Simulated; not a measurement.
Consider KRhF6, space group R-3.

```yaml
crystal:
  lattice:
    - [3.69570, 2.13371, 2.38938]
    - [-7.39140, 4.26743, 4.77876]
    - [-3.69570, -2.13371, 4.77876]
  atoms:
    - { symbol: K, position: [0.50000, 0.00000, 0.50000] }
    - { symbol: K, position: [0.50000, 0.50000, 0.50000] }
    - { symbol: Rh, position: [0.00000, 0.00000, 0.00000] }
    - { symbol: Rh, position: [0.00000, 0.50000, 0.00000] }
    - { symbol: F, position: [0.31686, 0.64865, 0.92108] }
    - { symbol: F, position: [0.31686, 0.14865, 0.92108] }
    - { symbol: F, position: [0.21838, 0.30211, 0.31686] }
    - { symbol: F, position: [0.21838, 0.80211, 0.31686] }
    - { symbol: F, position: [0.92108, 0.04924, 0.21838] }
    - { symbol: F, position: [0.92108, 0.54924, 0.21838] }
    - { symbol: F, position: [0.68314, 0.35135, 0.07892] }
    - { symbol: F, position: [0.68314, 0.85135, 0.07892] }
    - { symbol: F, position: [0.78162, 0.69789, 0.68314] }
    - { symbol: F, position: [0.78162, 0.19789, 0.68314] }
    - { symbol: F, position: [0.07892, 0.95076, 0.78162] }
    - { symbol: F, position: [0.07892, 0.45076, 0.78162] }
```

Level of theory: LDA with U = 2 eV on Rh d; plane-wave spin-polarised DFT, collinear, default PAW files, self-consistent single point. Settings: cutoff 420 eV, 6×3×6 k-mesh, Fermi-Dirac occupations, smearing width 0.1 eV, search for lower states off, initial order antiferro q=(0,1/2,1/2) +-, supercell matrix ([1, 0, 0], [0, 2, 0], [0, 1, 1]), start orbitals matrices of the lowest run so far, PAW set soft 2, starting moments on Rh, summing to 0 μB. Functional: LDA with U = 2 eV on Rh d. The cell is a computed entry of a database, at its computed volume; whether it is the phase that this substance takes at low temperature was not checked, so the results belong to this structure alone. The self-consistent state leaves out spin–orbit coupling, though moments sit on 4d or 5d atoms. The program's own search for lower states was off in the run that this rests on.

**Question.** Predict the site moment.

Opposed moments of equal size cancel, so the cell has no net moment. Symmetry leaves 5 kinds of site among the 16 atoms, and equivalent atoms carry values of equal size. Of the site moment by atom, the largest in size is 0.886 μB, on Rh3.

Site moment by atom:

```
atom  site moment (μB)
  K1             0.000
  K2             0.000
 Rh3             0.886
 Rh4            -0.886
  F5            -0.121
  F6             0.121
  F7            -0.120
  F8             0.120
  F9             0.118
 F10            -0.118
 F11            -0.121
 F12             0.121
 F13            -0.120
 F14             0.120
 F15             0.118
 F16            -0.118
```

Cost of the run (SCF, LDA+U, spin-polarised, KRhF6, 16 atoms, k-mesh 6×3×6, cutoff 420 eV): 18 s of wall time on 4 threads of Intel Xeon Platinum 8488C (Sapphire Rapids), shared host.

[Logs and program files are shortened in this print: banners, set-up blocks, solver, clock and traceback lines can be left out without a mark of their own.]

[Logs are printed without paths, hosts, clocks, repeated set-up lines and the standing remarks that a program may print on its own settings, such as how far it seeks lower states.]

[Hosts, paths, dates, database ids (printed as entryN), source tags and the programs' standing remarks are cut or masked in the printed files.]

[Where a cell is said to come from a database of computed structures, the database is the Materials Project.]
